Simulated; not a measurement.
## The substitutional impurity Br_N in AlN (F-43m) at charge 0

One charge state (0) of a substitutional impurity in AlN (F-43m), run in a cell of 54 host atoms with 1 N taken out and 1 Br put in.

Method: plane-wave PAW DFT, r2SCAN; relaxation and single points of a defect supercell.

### 1. The starting structure

The cell holds 54 atoms: 27 Al, 26 N and 1 Br. Its edges and angles: a = 9.269 Å, b = 9.269 Å, c = 9.269 Å, α = 60.0°, β = 60.0°, γ = 60.0°. It derives from AlN (space group F-43m). Nearest the centre at fractional (0.417, 0.417, 0.417): Br28 at 0.00 Å, Al29 at 1.89 Å, Al45 at 1.89 Å, Al33 at 1.89 Å, Al27 at 1.89 Å, N30 at 3.09 Å, N24 at 3.09 Å, N12 at 3.09 Å.

Coordinates:

```xyz
54
Lattice="0.0000 6.5542 6.5542 6.5542 0.0000 6.5542 6.5542 6.5542 0.0000" Properties=species:S:1:pos:R:3 pbc="T T T"
Al    0.0000    0.0000    0.0000
N     1.0924    1.0924    1.0924
Al    2.1847    2.1847    0.0000
N     3.2771    3.2771    1.0924
Al    4.3695    4.3695    0.0000
N     5.4618    5.4618    1.0924
Al    2.1847    0.0000    2.1847
N     3.2771    1.0924    3.2771
Al    4.3695    2.1847    2.1847
N     5.4618    3.2771    3.2771
Al    6.5542    4.3695    2.1847
N     7.6466    5.4618    3.2771
Al    4.3695    0.0000    4.3695
N     5.4618    1.0924    5.4618
Al    6.5542    2.1847    4.3695
N     7.6466    3.2771    5.4618
Al    8.7389    4.3695    4.3695
N     9.8313    5.4618    5.4618
Al    0.0000    2.1847    2.1847
N     1.0924    3.2771    3.2771
Al    2.1847    4.3695    2.1847
N     3.2771    5.4618    3.2771
Al    4.3695    6.5542    2.1847
N     5.4618    7.6466    3.2771
Al    2.1847    2.1847    4.3695
N     3.2771    3.2771    5.4618
Al    4.3695    4.3695    4.3695
Br    5.4618    5.4618    5.4618
Al    6.5542    6.5542    4.3695
N     7.6466    7.6466    5.4618
Al    4.3695    2.1847    6.5542
N     5.4618    3.2771    7.6466
Al    6.5542    4.3695    6.5542
N     7.6466    5.4618    7.6466
Al    8.7389    6.5542    6.5542
N     9.8313    7.6466    7.6466
Al    0.0000    4.3695    4.3695
N     1.0924    5.4618    5.4618
Al    2.1847    6.5542    4.3695
N     3.2771    7.6466    5.4618
Al    4.3695    8.7389    4.3695
N     5.4618    9.8313    5.4618
Al    2.1847    4.3695    6.5542
N     3.2771    5.4618    7.6466
Al    4.3695    6.5542    6.5542
N     5.4618    7.6466    7.6466
Al    6.5542    8.7389    6.5542
N     7.6466    9.8313    7.6466
Al    4.3695    4.3695    8.7389
N     5.4618    5.4618    9.8313
Al    6.5542    6.5542    8.7389
N     7.6466    7.6466    9.8313
Al    8.7389    8.7389    8.7389
N     9.8313    9.8313    9.8313
```

The host's dielectric constants go in as inputs: 4.64 for the electrons alone, 8.51 with the ions, computed on the host (DFPT, PBEsol, on the r2SCAN cell), and a cell off the functional's own equilibrium shifts the ionic part.

The cell's shortest repeat is 9.3 Å.

### 2. Geometry, r2SCAN

Each atom starts 0.05 Å or so off its site in a random direction: a symmetric start keeps its symmetry, and would miss off-centre moves and Jahn–Teller distortions. Forces are taken at one point at (¼, ¼, ¼).

Contents of q0.relax/input.yaml:

```yaml
crystal:
  lattice:
    - [0.0, 2.18472995, 2.18472995]
    - [2.18472995, 0.0, 2.18472995]
    - [2.18472995, 2.18472995, 0.0]
  atoms:
    - { symbol: Al, position: [0.0, 0.0, 0.0] }
    - { symbol: "N", position: [0.25, 0.25, 0.25] }
  supercell: [3, 3, 3]
  defects: [{ substitution: { at: 27, symbol: Br } }]
basis:
  ecutwfc: 500
  xc_grid: 2
hamiltonian:
  xc: r2scan
  pseudopotentials: { kind: paw, paw: { folder: soft_1 } }
kpoints:
  mp_grid: { grid: [1, 1, 1], shift: [0.25, 0.25, 0.25] }
scf:
  occupations: { method: fixed }
  max_iter: 60
output:
  forces: true
  charged_corrections: { epsilon: 4.64, static_epsilon: 8.51 }
relax:
  f_tol: 0.02
  max_steps: 80
  random_displacement: { amplitude: 0.05, seed: 6782 }
checkpoint:
  write: "../q0.relax.run"
  compress: false
  write_wavefunctions: true
  write_every: 100000
```

Command:

```console
dft run input.yaml --threads 4 --pin off --max-ram 7536MiB --backend cpu --events-out ev --progress --plain --runs-dir out
```

Numbers of over 12 decimals in the logs are rounded to 6 here.

What it wrote:

```text
[... repeated set-up lines and file paths are left out, and long positions are rounded to six places ...]
Engine: dft, aarch64-unknown-linux-gnu
Pseudopotentials: kind: paw
Pseudopotential: Al, paw, valence charge 3, recommended cutoff 500 eV (meta_gga), soft_1/Al.paw
Pseudopotential: N, paw, valence charge 5, recommended cutoff 500 eV (meta_gga), soft_1/N.paw
Pseudopotential: Br, paw, valence charge 7, recommended cutoff 500 eV (meta_gga), soft_1/Br.paw
Functional definition: r2SCAN
  parameter k0 = 0.174
  parameter k1 = 0.065
  parameter a1 = 4.9479
  exchange = r2scan_x(k0 = k0, k1 = k1, a1 = a1)
  correlation = r2scan_c
Crystal: 54 atoms, lattice volume = 563.102 Å³
Basis set: ecut = 500 eV, 14331 PW (Γ), exchange–correlation on 144×144×144 points (8 copies of the dense FFT grid, shifted against one another)
Bands: 163, of which v1, the nominal top of the filled ones, is band 109 counted from 1 (108 counted from 0)
Symmetry: 1 space group operations
k-points: 1
Non-local potential: Al, projectors of the file, l = 0: 2, l = 1: 2, l = 2: 1
Non-local potential: N, projectors of the file, l = 0: 2, l = 1: 2, l = 2: 1
Non-local potential: Br, projectors of the file, l = 0: 2, l = 1: 2, l = 2: 2
PAW form: soft (Blöchl's): semilocal exchange-correlation on the pseudo side does not see the compensation charge
PAW frozen core: Al, regenerated for the run's functional (the file was generated under x = pbe(κ = 0.804, μ = 0.219515), c = pbe(β = 0.066725))
PAW frozen core: N, regenerated for the run's functional (the file was generated under x = pbe(κ = 0.804, μ = 0.219515), c = pbe(β = 0.066725))
PAW frozen core: Br, regenerated for the run's functional (the file was generated under x = pbe(κ = 0.804, μ = 0.219515), c = pbe(β = 0.066725))
PAW one-centre angular grid: Al, 302 points (default); XC on 160 Gauss nodes
PAW one-centre angular grid: N, 302 points (default); XC on 160 Gauss nodes
PAW one-centre angular grid: Br, 302 points (default); XC on 160 Gauss nodes
Initial density: superposition of atomic densities (chi_scale 0.1, normalization cell, long waves kept (reshape's long-wave potential 0.02 eV rms))
Initial wavefunctions: pseudopotential atomic-orbital guess
Functional: x = r2scan, c = r2scan; τ floored in thin density (d = 2e-4 eV/Å³)
SCF iter   1: F=—  HF=-27483.344689 eV  |F-HF|=—  |Δ(HF+E_count)|=         —  Δρ=1.38e-1  dr2=1.42e2  dr2_τ=1.51e1  ethr=3.10e-3  ⟨swp⟩=5.0  Hψ=566  notcnv=0  defer=52
preconditioner: auto → Resta (q_TF=auto, 2.329 Å⁻¹)  ε∞=3.3  [insulator: Δε(μ)=0.206 eV  Ē_g=15.328 eV  n_scr=112 (ndim 8)  ℏωp=23.1 eV  f_vac=0.000  ε∞_Penn≈3.3]
SCF iter   2: F=—  HF=-27450.494102 eV  |F-HF|=—  |Δ(HF+E_count)|=    3.29e1  Δρ=4.90e-2  dr2=8.85e0  dr2_τ=3.18e0  ethr=3.10e-3  ⟨swp⟩=4.0  Hψ=337  notcnv=0  defer=51
SCF iter   3: F=—  HF=-27452.784840 eV  |F-HF|=—  |Δ(HF+E_count)|=    2.29e0  Δρ=2.69e-2  dr2=3.02e0  dr2_τ=1.27e-1  ethr=3.10e-3  ⟨swp⟩=3.0  Hψ=283  notcnv=0  defer=51
SCF iter   4: F=—  HF=-27453.420496 eV  |F-HF|=—  |Δ(HF+E_count)|=   6.36e-1  Δρ=1.31e-2  dr2=1.81e0  dr2_τ=3.73e-2  ethr=1.39e-3  ⟨swp⟩=2.0  Hψ=282  notcnv=0  defer=52
SCF iter   5: F=—  HF=-27453.188360 eV  |F-HF|=—  |Δ(HF+E_count)|=   2.32e-1  Δρ=8.08e-3  dr2=6.45e-1  dr2_τ=4.81e-3  ethr=8.31e-4  ⟨swp⟩=2.0  Hψ=120  notcnv=0  defer=52
SCF iter   6: F=—  HF=-27453.117341 eV  |F-HF|=—  |Δ(HF+E_count)|=   7.10e-2  Δρ=4.94e-3  dr2=2.38e-1  dr2_τ=2.39e-3  ethr=2.96e-4  ⟨swp⟩=2.0  Hψ=228  notcnv=0  defer=52
SCF iter   7: F=—  HF=-27453.112355 eV  |F-HF|=—  |Δ(HF+E_count)|=   4.99e-3  Δρ=1.94e-3  dr2=3.75e-2  dr2_τ=6.48e-4  ethr=1.09e-4  ⟨swp⟩=2.0  Hψ=172  notcnv=0  defer=52
SCF iter   8: F=—  HF=-27453.111962 eV  |F-HF|=—  |Δ(HF+E_count)|=   3.93e-4  Δρ=6.61e-4  dr2=3.59e-3  dr2_τ=7.18e-5  ethr=1.72e-5  ⟨swp⟩=2.0  Hψ=120  notcnv=0  defer=52
SCF iter   9: F=—  HF=-27453.112266 eV  |F-HF|=—  |Δ(HF+E_count)|=   3.05e-4  Δρ=1.24e-3  dr2=1.52e-2  dr2_τ=1.29e-4  ethr=1.65e-6  ⟨swp⟩=2.0  Hψ=273  notcnv=0  defer=52
SCF iter  10: F=—  HF=-27453.111891 eV  |F-HF|=—  |Δ(HF+E_count)|=   3.76e-4  Δρ=4.49e-4  dr2=1.72e-3  dr2_τ=2.85e-5  ethr=1.65e-6  ⟨swp⟩=2.0  Hψ=118  notcnv=0  defer=52
SCF iter  11: F=—  HF=-27453.111884 eV  |F-HF|=—  |Δ(HF+E_count)|=   6.42e-6  Δρ=3.48e-4  dr2=1.16e-3  dr2_τ=4.04e-6  ethr=7.90e-7  ⟨swp⟩=1.0  Hψ=117  notcnv=0  defer=52
SCF iter  12: F=—  HF=-27453.111854 eV  |F-HF|=—  |Δ(HF+E_count)|=   3.02e-5  Δρ=1.04e-4  dr2=1.02e-4  dr2_τ=1.58e-6  ethr=5.30e-7  ⟨swp⟩=1.0  Hψ=117  notcnv=0  defer=52
SCF iter  13: F=-27453.111851 eV  HF=-27453.111852 eV  |F-HF|=5.71e-7  |Δ(HF+E_count)|=   2.45e-6  Δρ=1.43e-5  dr2=1.93e-6  dr2_τ=8.72e-8  ethr=4.59e-9  ⟨swp⟩=3.0  Hψ=475  notcnv=0
SCF 1 converged in 13 iterations: F = -27453.111851 eV  dr2 = 1.93e-6
  greatest PAW one-centre occupation: 0.957 electrons in one spin orbital (limit 2), on the Br atom at site 27 (counted from 0), in its partial waves of l = 0
relax step   1: F+E_penalty+E_count = -27453.11185111 eV  Δ(F+E_penalty+E_count) = +0.000e0 eV  max|allowed force component| = 9.679e0 eV/Å  Δτ_max = 0.0000 Å  (13 SCF iters, dr2 threshold 1.00e-5 eV, accepted)
[... the SCF cycles and remarks between the steps are left out from here to the last step ...]
relax step   2: F+E_penalty+E_count = -27460.29733342 eV  Δ(F+E_penalty+E_count) = -7.185e0 eV  max|allowed force component| = 3.908e0 eV/Å  Δτ_max = 0.1949 Å  (6 SCF iters, dr2 threshold 1.00e-4 eV, accepted)
relax step   3: F+E_penalty+E_count = -27462.89568701 eV  Δ(F+E_penalty+E_count) = -2.598e0 eV  max|allowed force component| = 9.849e-1 eV/Å  Δτ_max = 0.2000 Å  (7 SCF iters, dr2 threshold 1.00e-4 eV, accepted)
relax step   4: F+E_penalty+E_count = -27463.56131721 eV  Δ(F+E_penalty+E_count) = -6.656e-1 eV  max|allowed force component| = 1.428e0 eV/Å  Δτ_max = 0.1267 Å  (8 SCF iters, dr2 threshold 6.16e-5 eV, accepted)
relax step   5: F+E_penalty+E_count = -27463.68241564 eV  Δ(F+E_penalty+E_count) = -1.211e-1 eV  max|allowed force component| = 1.954e0 eV/Å  Δτ_max = 0.1963 Å  (7 SCF iters, dr2 threshold 1.00e-4 eV, accepted)
relax step   6: F+E_penalty+E_count = -27464.46736211 eV  Δ(F+E_penalty+E_count) = -7.849e-1 eV  max|allowed force component| = 6.027e-1 eV/Å  Δτ_max = 0.0813 Å  (6 SCF iters, dr2 threshold 1.00e-4 eV, accepted)
relax step   7: F+E_penalty+E_count = -27464.65500032 eV  Δ(F+E_penalty+E_count) = -1.876e-1 eV  max|allowed force component| = 5.957e-1 eV/Å  Δτ_max = 0.0452 Å  (6 SCF iters, dr2 threshold 3.46e-5 eV, accepted)
relax step   8: F+E_penalty+E_count = -27464.71935381 eV  Δ(F+E_penalty+E_count) = -6.435e-2 eV  max|allowed force component| = 7.624e-1 eV/Å  Δτ_max = 0.0826 Å  (6 SCF iters, dr2 threshold 3.38e-5 eV, accepted)
relax step   9: F+E_penalty+E_count = -27464.84142636 eV  Δ(F+E_penalty+E_count) = -1.221e-1 eV  max|allowed force component| = 3.105e-1 eV/Å  Δτ_max = 0.0420 Å  (5 SCF iters, dr2 threshold 1.00e-4 eV, accepted)
relax step  10: F+E_penalty+E_count = -27464.85326860 eV  Δ(F+E_penalty+E_count) = -1.184e-2 eV  max|allowed force component| = 3.193e-1 eV/Å  Δτ_max = 0.0557 Å  (5 SCF iters, dr2 threshold 1.60e-5 eV, accepted)
relax step  11: F+E_penalty+E_count = -27464.88170474 eV  Δ(F+E_penalty+E_count) = -2.844e-2 eV  max|allowed force component| = 8.028e-2 eV/Å  Δτ_max = 0.0499 Å  (4 SCF iters, dr2 threshold 1.69e-5 eV, accepted)
relax step  12: F+E_penalty+E_count = -27464.88276882 eV  Δ(F+E_penalty+E_count) = -1.064e-3 eV  max|allowed force component| = 1.631e-2 eV/Å  Δτ_max = 0.0078 Å  (5 SCF iters, dr2 threshold 4.07e-7 eV, accepted)
iter 1 solved again at ethr=2.98e-11 eV; its pass at ethr=3.10e-3 eV (dr2=6.51e-8 eV) is discarded
SCF iter   1: F=—  HF=-27464.882769 eV  |F-HF|=—  |Δ(HF+E_count)|=         —  Δρ=3.48e-6  dr2=6.51e-8  dr2_τ=8.47e-9  ethr=2.98e-11  ⟨swp⟩=1.0  Hψ=384  notcnv=0  defer=48
SCF iter   2: F=-27464.882769 eV  HF=-27464.882769 eV  |F-HF|=7.87e-9  |Δ(HF+E_count)|=   5.31e-9  Δρ=1.61e-6  dr2=1.42e-8  dr2_τ=1.26e-9  ethr=2.98e-11  ⟨swp⟩=3.0  Hψ=384  notcnv=0
SCF 13 converged in 2 iterations: F = -27464.882769 eV  dr2 = 1.42e-8
relax step  13: F+E_penalty+E_count = -27464.88276884 eV  Δ(F+E_penalty+E_count) = -1.956e-8 eV  max|allowed force component| = 1.630e-2 eV/Å  Δτ_max = 0.0000 Å  (2 SCF iters, accepted)
NSCF: frozen V_eff on 1 k-points
the band table was solved once a step of the walk had ended and its energy, with any forces and stress, was formed, with the checks that follow a solve (949 applications of the Hamiltonian). They found nothing against the state; [...]
iter 1 solved again at ethr=6.52e-12 eV; its pass at ethr=3.10e-3 eV (dr2=1.42e-8 eV) is discarded
SCF iter   1: F=—  HF=-27464.882769 eV  |F-HF|=—  |Δ(HF+E_count)|=         —  Δρ=1.61e-6  dr2=1.42e-8  dr2_τ=1.26e-9  ethr=6.52e-12  ⟨swp⟩=1.0  Hψ=455  notcnv=0
SCF iter   2: F=-27464.882769 eV  HF=-27464.882769 eV  |F-HF|=3.41e-9  |Δ(HF+E_count)|=   5.89e-9  Δρ=1.04e-6  dr2=6.00e-9  dr2_τ=1.37e-10  ethr=6.52e-12  ⟨swp⟩=2.0  Hψ=276  notcnv=0
SCF 14 converged in 2 iterations: F = -27464.882769 eV  dr2 = 6.00e-9
NSCF: frozen V_eff on 1 k-points
the band table was solved once a step of the walk had ended and its energy, with any forces and stress, was formed, with the checks that follow a solve (624 applications of the Hamiltonian). They found nothing against the state; [...]
SCF converged after 2 iterations
Free energy (F): -27464.882769 eV
Harris-Foulkes:  -27464.882769 eV  (|F-HF|=3.41e-9)
Internal energy: -27464.882769 eV  (E = F + TS)
E sigma→0 (E₀):  -27464.882769 eV
Fermi energy:    10.467547 eV
--- Per-component energies (eV) ---
  E_band       = 372.905765
  E_kinetic    = 4299.765508
  E_local      = -5563.474011  (includes V_loc(G=0)·N_el)
  E_nonlocal   = 1199.922205
  E_hartree    = 2074.702699
  E_xc         = -2734.689451
  E_vxc        = -3231.340465  (∫ρ·V_xc dr)
  E_paw        = -18545.210840  (= ΣΔE_a)
  E_vpaw       = -651.902741  (= ΣTr[D̂ρ^β])
  E_aug_tail   = -0.000096  (compensation charges beyond the density's cutoff)
  E_vtau       = 170.529992  (kinetic-family band-sum trace: ∫τ·v_τ [+ j·A + Jᵃ·Aᵃ] dr)
  E_ewald      = -8193.348986
  E_core_change = -2.549797  (= ΣΔE_core)
  E_smearing   = -0.000000  (= −TS)
  E_closure    = 0.000000  (closes the sum)
  Σ components = -27464.882769   (vs F -27464.882769, Δ=0.00e0)
--- Forces (eV/Å), atoms counted from 1 ---
  atom   1  Al    -0.00360611     0.00405625    -0.00278852
  atom   2  N     -0.00534331    -0.00309587    -0.00504512
  [... 9 atoms left out ...]
  atom  12  N     -0.00537671     0.00123200     0.00617258
  [... 3 atoms left out ...]
  atom  16  N      0.00284420    -0.00548587    -0.00020076
  [... 10 atoms left out ...]
  atom  27  Al     0.00255898     0.00716860     0.00640650
  atom  28  Br     0.00351002    -0.00978667     0.00431949
  atom  29  Al     0.00255676    -0.00381973    -0.01227775
  atom  30  N      0.00144008     0.00196308     0.00018186
  [... 2 atoms left out ...]
  atom  33  Al    -0.00458267    -0.00065136    -0.00511153
  atom  34  N      0.00620519    -0.00206968     0.00781131
  [... 10 atoms left out ...]
  atom  45  Al    -0.01443128    -0.00200757    -0.00080390
  atom  46  N      0.00207184     0.00148292     0.00259354
  [... 8 atoms left out ...]
  max |Σ_I F_I| component: 1.24e-2 eV/Å
--- Band table (eV) ---
  k-point 0: bands = ["-10.1175", "-8.5593", "-7.9302", "-7.6847", [... 155 left out ...] "18.4782", "18.6813", "18.7335", "18.8232"]
--- Relaxed structure (13 steps of the walk, 13 accepted, 0 SCFs on fresh bases) ---
  F+E_penalty+E_count = -27464.88276884 eV   max|allowed force component| = 1.630e-2 eV/Å
  atoms:
    - { symbol: Al, position: [-0.001603, 0.001916, -0.001417] }
    - { symbol: N, position: [0.073970, 0.095450, 0.074146] }
    [... 9 atoms left out ...]
    - { symbol: N, position: [0.081584, 0.415887, 0.752002] }
    [... 3 atoms left out ...]
    - { symbol: N, position: [0.075404, 0.742751, 0.424646] }
    [... 10 atoms left out ...]
    - { symbol: Al, position: [0.317134, 0.307775, 0.317412] }
    - { symbol: Br, position: [0.414449, 0.421462, 0.414706] }
    - { symbol: Al, position: [0.317931, 0.308395, 0.722031] }
    - { symbol: N, position: [0.416805, 0.416316, 0.752239] }
    [... 2 atoms left out ...]
    - { symbol: Al, position: [0.306884, 0.744921, 0.307112] }
    - { symbol: N, position: [0.424009, 0.741957, 0.424252] }
    [... 10 atoms left out ...]
    - { symbol: Al, position: [0.721780, 0.308459, 0.318130] }
    - { symbol: N, position: [0.752004, 0.416329, 0.417026] }
    [... 8 atoms left out ...]
```

The job ended after 99 s (4 threads of Arm Neoverse V1, shared host; peak memory 1.2 GiB).

Relaxation path:

```
step  energy less that of the first step (eV)  largest force component (eV/Å)
   1                                   0.0000                          9.6795
   2                                  -7.1855                          3.9078
   3                                  -9.7838                          0.9849
   4                                 -10.4495                          1.4277
   5                                 -10.5706                          1.9536
   6                                 -11.3555                          0.6027
   7                                 -11.5431                          0.5957
   8                                 -11.6075                          0.7624
   9                                 -11.7296                          0.3105
  10                                 -11.7414                          0.3193
  11                                 -11.7699                          0.0803
  12                                 -11.7709                          0.0163
  13                                 -11.7709                          0.0163
```

The atoms that moved most (Å, from the sites as typed, ahead of the random displacement, the mean shift of all atoms taken out):

| atom | dx | dy | dz | length |
| --- | --- | --- | --- | --- |
| Al33 | 0.346 | -0.347 | 0.346 | 0.600 |
| Al27 | -0.267 | -0.212 | -0.267 | 0.433 |
| Al29 | 0.205 | 0.261 | -0.258 | 0.420 |
| Al45 | -0.258 | 0.260 | 0.205 | 0.419 |
| Al21 | -0.104 | -0.128 | -0.104 | 0.195 |
| Al3 | -0.102 | 0.099 | 0.122 | 0.187 |
| Al19 | 0.121 | 0.100 | -0.102 | 0.187 |
| N4 | 0.126 | -0.026 | 0.017 | 0.129 |

The largest force component ends at 0.0163 eV/Å, within the tolerance of 0.02 eV/Å. The energy fell by 11.77 eV, counted from the randomly displaced start.

Neighbours of Br28 at the end:

```
atom  distance (Å)
Al29         2.327
Al45         2.327
Al27         2.335
Al33         2.448
 N34         3.062
 N32         3.062
 N16         3.063
 N10         3.101
 N26         3.101
 N12         3.106
 N44         3.107
 N30         3.116
 N46         3.116
```

(Continued in part 2 of 2.)

[Logs are printed without paths, hosts, clocks, repeated set-up lines and the standing remarks that a program may print on its own settings, such as how far it seeks lower states.]

[Hosts, paths, dates, database ids (printed as entryN), source tags and the programs' standing remarks are cut or masked in the printed files.]

[A defect's name tells the site on which it was built; relaxed atoms can leave that site.]

[For some hosts the program warned that the k-mesh of the response run may be too coarse for force constants and the static dielectric constant; such warnings are not shown here.]
